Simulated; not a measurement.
# Formation energy and levels of the antisite K_Zn in KZnF3 (Pm-3m)

Charge states of K_Zn in KZnF3 (Pm-3m), set against the band edges. Model: a cell of 40 host atoms with 1 Zn taken out and 1 K put in.

Main program and level: unnamed code; place-levels on PBEsol runs: charge-transition levels and formation energies with image-charge correction and potential alignment at the atomic sites.

### Step 1. Set-up

The cell holds 40 atoms: 9 K, 7 Zn and 24 F. Its edges and angles: a = 8.104 Å, b = 8.104 Å, c = 8.104 Å, α = 90.0°, β = 90.0°, γ = 90.0°. It derives from KZnF3 (space group Pm-3m). Nearest the centre at fractional (0.750, 0.250, 0.250): K22 at 0.00 Å, F23 at 2.03 Å, F3 at 2.03 Å, F24 at 2.03 Å, F25 at 2.03 Å, F34 at 2.03 Å, F30 at 2.03 Å, K26 at 3.51 Å.

Coordinates:

```xyz
40
Lattice="8.1038 0.0000 0.0000 0.0000 8.1038 0.0000 0.0000 0.0000 8.1038" Properties=species:S:1:pos:R:3 pbc="T T T"
K     0.0000    0.0000    0.0000
Zn    2.0260    2.0260    2.0260
F     0.0000    2.0260    2.0260
F     2.0260    0.0000    2.0260
F     2.0260    2.0260    0.0000
K     0.0000    0.0000    4.0519
Zn    2.0260    2.0260    6.0779
F     0.0000    2.0260    6.0779
F     2.0260    0.0000    6.0779
F     2.0260    2.0260    4.0519
K     0.0000    4.0519    0.0000
Zn    2.0260    6.0779    2.0260
F     0.0000    6.0779    2.0260
F     2.0260    4.0519    2.0260
F     2.0260    6.0779    0.0000
K     0.0000    4.0519    4.0519
Zn    2.0260    6.0779    6.0779
F     0.0000    6.0779    6.0779
F     2.0260    4.0519    6.0779
F     2.0260    6.0779    4.0519
K     4.0519    0.0000    0.0000
K     6.0779    2.0260    2.0260
F     4.0519    2.0260    2.0260
F     6.0779    0.0000    2.0260
F     6.0779    2.0260    0.0000
K     4.0519    0.0000    4.0519
Zn    6.0779    2.0260    6.0779
F     4.0519    2.0260    6.0779
F     6.0779    0.0000    6.0779
F     6.0779    2.0260    4.0519
K     4.0519    4.0519    0.0000
Zn    6.0779    6.0779    2.0260
F     4.0519    6.0779    2.0260
F     6.0779    4.0519    2.0260
F     6.0779    6.0779    0.0000
K     4.0519    4.0519    4.0519
Zn    6.0779    6.0779    6.0779
F     4.0519    6.0779    6.0779
F     6.0779    4.0519    6.0779
F     6.0779    6.0779    4.0519
```

Screening for the image-charge correction: ε∞ = 2.43, ε0 = 9.94, computed on the host (DFPT, PBEsol).

The cell's shortest repeat is 8.1 Å.

### Step 2. The runs of each charge state

A transition level is the Fermi level at which two charge states cost the same, so each charge needs its own total energy, at its own relaxed structure.

Random displacements of about 0.05 Å break the site symmetry at the start, so that the relaxation can reach a distorted minimum if there is one. Forces are taken at the zone centre alone. The cell holds 1 electron more than the neutral one, with a uniform background that keeps it neutral on the whole.

One of the inputs; charge, spin and start change from state to state.

qm1.relax/input.yaml reads:

```yaml
crystal:
  lattice:
    - [4.05191449, 0.0, 0.0]
    - [0.0, 4.05191449, 0.0]
    - [0.0, 0.0, 4.05191449]
  atoms:
    - { symbol: K, position: [0.0, 0.0, 0.0] }
    - { symbol: Zn, position: [0.5, 0.5, 0.5] }
    - { symbol: F, position: [0.0, 0.5, 0.5] }
    - { symbol: F, position: [0.5, 0.0, 0.5] }
    - { symbol: F, position: [0.5, 0.5, 0.0] }
  supercell: [2, 2, 2]
  defects: [{ substitution: { at: 21, symbol: K } }]
total_charge: -1
basis:
  ecutwfc: 420
  xc_grid: 2
hamiltonian:
  xc: pbesol
kpoints:
  mp_grid: { grid: [1, 1, 1] }
scf:
  occupations: { method: fixed }
  max_iter: 60
output:
  forces: true
  charged_corrections: { epsilon: 2.43, static_epsilon: 9.94 }
relax:
  f_tol: 0.02
  max_steps: 80
  random_displacement: { amplitude: 0.05, seed: 2817 }
checkpoint:
  write: "../qm1.relax.run"
  compress: false
  write_wavefunctions: true
  write_every: 100000
```

The run is started by

```console
$ dft run input.yaml --threads 2 --pin off --max-ram 3768MiB --backend cpu --events-out ev --progress --plain --runs-dir out
```

Defect states can disperse in a cell of this size, so the energy is taken again at a 2×2×2 shifted mesh, on the relaxed structure.

The run of this state that the levels use, under PBEsol:

qm1.point/input.yaml reads:

```yaml
crystal:
  checkpoint: "../qm1.relax.run"
  host: checkpoint
total_charge: -1
basis:
  ecutwfc: 420
  xc_grid: 2
hamiltonian:
  xc: pbesol
kpoints:
  mp_grid: { grid: [2, 2, 2], shift: [0.5, 0.5, 0.5] }
scf:
  occupations: { method: fermi_dirac, width: 0.01 }
  max_iter: 60
output:
  forces: true
  eigenvalues: true
  charged_corrections:
    epsilon: 2.43
    static_epsilon: 9.94
    defect_position: [0.75, 0.25, 0.25]
  eigenstates: { localisation: true }
  populations: true
  band_densities: [{ bands: [v1, v1] }, { bands: [c1, c1] }]
  write_density: true
  write_potential: true
  volumetric_format: npy
checkpoint:
  read: "../qm1.relax.run"
  write: "../qm1.point.run"
  compress: false
  write_wavefunctions: false
  write_every: 100000
```

Relaxations under PBEsol at the zone centre alone; times on 2 threads of Arm Neoverse N1, shared host:

| charge | moment (μB) | occupations | outcome | steps | largest displacement against the far atoms (Å) | time |
| --- | --- | --- | --- | --- | --- | --- |
| −1 | 0 | fixed | converged | 13 | 0.57 | 1.8 min |
| 0 | 1 | fixed | not converged | - | - | 75 s |
| 0 | 1 | fermi-dirac | converged | 10 | 0.55 | 5.3 min |

Single points under PBEsol at a 2×2×2 shifted mesh; times on 2 threads of Arm Neoverse N1, shared host:

| charge | moment (μB) | occupations | outcome | time |
| --- | --- | --- | --- | --- |
| −1 | 0 | fermi-dirac | converged | 1.7 min |
| 0 | 1 | fermi-dirac | converged | 6.7 min |

Distances (Å) from K22 to the nearest atoms after relaxation with PBEsol:

| charge | moment (μB) | 1. | 2. | 3. | 4. | 5. | 6. |
| --- | --- | --- | --- | --- | --- | --- | --- |
| −1 | 0 | F 2.32 | F 2.32 | F 2.32 | F 2.32 | F 2.33 | F 2.33 |
| 0 | 1 | F 2.32 | F 2.32 | F 2.33 | F 2.33 | F 2.34 | F 2.34 |

### Step 3. Levels against the band edges, PBEsol

A charged cell interacts with its images and the background, and its potential has another zero than the host's. place-levels removes the first by a point-charge model, screened by the static dielectric constant since the ions have relaxed around the charge, and the second by comparing potentials at atoms far from the defect.

The host is a run of the defect-free crystal in the same cutoffs, grids and k-points, so that basis and sampling errors cancel in part in the differences. The host is run in a cell of 5 atoms on a matching mesh. Its band edges are searched through the zone by a band path, so the gap is smaller than, or equal to, that on the mesh. Chemical potentials are energies per atom of Zn (hcp) and K (bcc), run with the same functional and cutoff.

levels.point.yaml reads:

```yaml
host:
  run: host.point.run
states: [qm1.point.run, q0_M1.point.run]
geometry_from:
  qm1.point.run: qm1.relax.run
  q0_M1.point.run: q0_M1.relax_smeared.run
chemical_potentials:
  Zn:
    energy: -3280.903852
    dataset: "<sha256 of the dataset>"
  K:
    energy: -1516.029766
    dataset: <sha256 of the dataset>
```

The run is started by

```console
$ dft place-levels levels.point.yaml -- --threads 2 --pin off --max-ram 3768MiB
```

Numbers of over 12 decimals in the logs are rounded to 6 here.

The log of the run:

```text
(0/-1) 0.034 eV above the valence edge, 3.675 eV under the conduction edge
formation energy of charge 0: +2.291 eV with the Fermi level at the valence edge
formation energy of charge -1: +2.326 eV with the Fermi level at the valence edge
  edges by pbesol, gap 3.709 eV; the host is sampled to repeats of 22.92 Å
  the defect's cells are sampled to repeats of 22.92 Å, like sampling
  charge 0: +0.000 eV for its dipole among its images, +0.000 omitted
  states[1] (q0_M1.point.run): levels filled in part (TS 0.013 eV): its energy is of no whole electron's
  charge -1: -55849.9506 eV with its correction of +0.120 eV, at epsilon 9.94, aligned at sites: +0.1339 eV, mean over 25 atomic sites at or beyond 4.05 Å from the defect at [0.7500, 0.2500, 0.2500], with +0.000000 for the charge's moments and without [...]
  of states[1] (q0_M1.point.run): its alignment with the host at atomic sites is doubtful: the mean over the far sites moves by -0.0860 eV from their farther parts to their nearer, more than 0.05 eV. [...]
  of states[0] (qm1.point.run): how wide its charge is, is not read beside other atoms or cores, and a band state would take no correction. [...]
```

The job ended after 0.19 s (2 threads of Arm Neoverse N1, shared host).

Levels between the charges placed, in eV above the valence top:

|  | gap (eV) | (0/−1) |
| --- | --- | --- |
| PBEsol | 3.71 | 0.03 |

Corrections by state:

| charge | moment (μB) | image terms and alignment (eV) | band filling (eV) | ε used | over the lowest of its charge, as the program ranks them, band filling apart (eV) |
| --- | --- | --- | --- | --- | --- |
| 0 | 1.0 | 0.000 | - | - | 0.000 |
| −1 | 0.0 | 0.120 | - | 9.94 | 0.000 |

From the program's caveats on the states, each cut to its opening words:

- charge 0 (1 μB): its alignment with the host at atomic sites is doubtful: the mean over the far sites moves by -0.0860 eV from their farther parts to their nearer, more than [...]
- charge −1: how wide its charge is, is not read beside other atoms or cores, and a band state would take no correction
- charge −1: its alignment with the host at atomic sites is doubtful: the mean over the far sites moves by +0.2577 eV from their farther parts to their nearer, more than [...]

Chemical potentials of the elements' reference phases, run alike. Formation energies (elemental references), with the Fermi level at the valence top and at the conduction bottom (gap 3.71 eV):

| charge | at valence top (eV) | at conduction bottom (eV) | correction included (eV) |
| --- | --- | --- | --- |
| 0 | 2.29 | 2.29 | 0.00 |
| −1 | 2.33 | -1.38 | 0.12 |

```csv
Fermi level (eV),lowest formation energy (eV)
0.00,2.29
0.34,1.99
0.67,1.65
1.01,1.31
1.35,0.98
1.68,0.64
2.02,0.30
2.36,-0.04
2.70,-0.37
3.04,-0.71
3.37,-1.05
3.71,-1.38
```

The lowest state changes at 0.03 eV (0/−1) above the valence top. The formation energy turns negative for some Fermi levels (elemental references), which would push the Fermi level away from there.

### Step 4. Another choice

The levels are placed again with one choice changed, to see how much they rest on it.

levels.try0.yaml is levels.point.yaml with these lines changed:

```diff
+epsilon: 1.0001
+static_epsilon: 1.0001
```

The run is started by

```console
$ dft place-levels levels.try0.yaml -- --threads 2 --pin off --max-ram 3768MiB
```

The log of the run:

```text
(0/-1) 1.594 eV above the valence edge, 2.115 eV under the conduction edge
formation energy of charge 0: +2.291 eV with the Fermi level at the valence edge
formation energy of charge -1: +3.885 eV with the Fermi level at the valence edge
  edges by pbesol, gap 3.709 eV; the host is sampled to repeats of 22.92 Å
[... the lines on each state left out ...]
```

Run time: 0.19 s. Hardware: 2 threads of Arm Neoverse N1, shared host.

The change: no screening of the image charge.

Levels in eV above the valence top; the changed ones are not the defect's:

|  | gap (eV) | (0/−1) |
| --- | --- | --- |
| changed | 3.71 | 1.59 |
| as set up | 3.71 | 0.03 |

The largest shift is 1.56 eV.

### Step 5. Summary of results

| Item | Value |
| --- | --- |
| gap of the host | 3.71 eV (PBEsol) |
| level (0/minus 1) | 0.03 eV above the valence top |
| lowest of the charges placed, just above the valence top (0.02 eV) | 0 |
| lowest of the charges placed, just below the conduction bottom (0.02 eV) | −1 |
| lowest formation energy at mid-gap of the charges run, elemental references | 0.47 eV |

In words: Of the charges placed (−1 and 0), the lowest changes at 0.03 eV (0/−1) above the valence top, in a gap of 3.71 eV. (0/−1) lies nearer to a band edge than the share of the finite-size correction in it (0.12 eV), and that correction holds for a localised charge alone. (0/−1) lies 0.03 eV from a band edge, less than the doubt on such levels. Charges above 0 and below −1 were not placed, so these runs say nothing of levels that involve them. States placed: 0 at 1 μB; −1 at 0 μB. Other spin states or structures, where not listed, weren't placed. The program doubts the alignment of potentials for at least one state, a sign that the cell is small. Limits: the images are only 8.1 Å apart; PBEsol makes the gap too small and tends to spread out bound carriers; where a gas molecule sets a chemical potential or the host's formation energy, its binding is uncorrected; force components of up to 0.11 eV/Å remain in a run at the final settings.

[Logs are printed without paths, hosts, clocks, repeated set-up lines and the standing remarks that a program may print on its own settings, such as how far it seeks lower states.]

[Hosts, paths, dates, database ids (printed as entryN), source tags and the programs' standing remarks are cut or masked in the printed files.]

[Where a table of states has a column of steps, it counts the stored structures, which are thinned; the runs took as many ionic steps or more.]

[A defect's name tells the site on which it was built; relaxed atoms can leave that site.]

[For some hosts the program warned that the k-mesh of the response run may be too coarse for force constants and the static dielectric constant; such warnings are not shown here.]
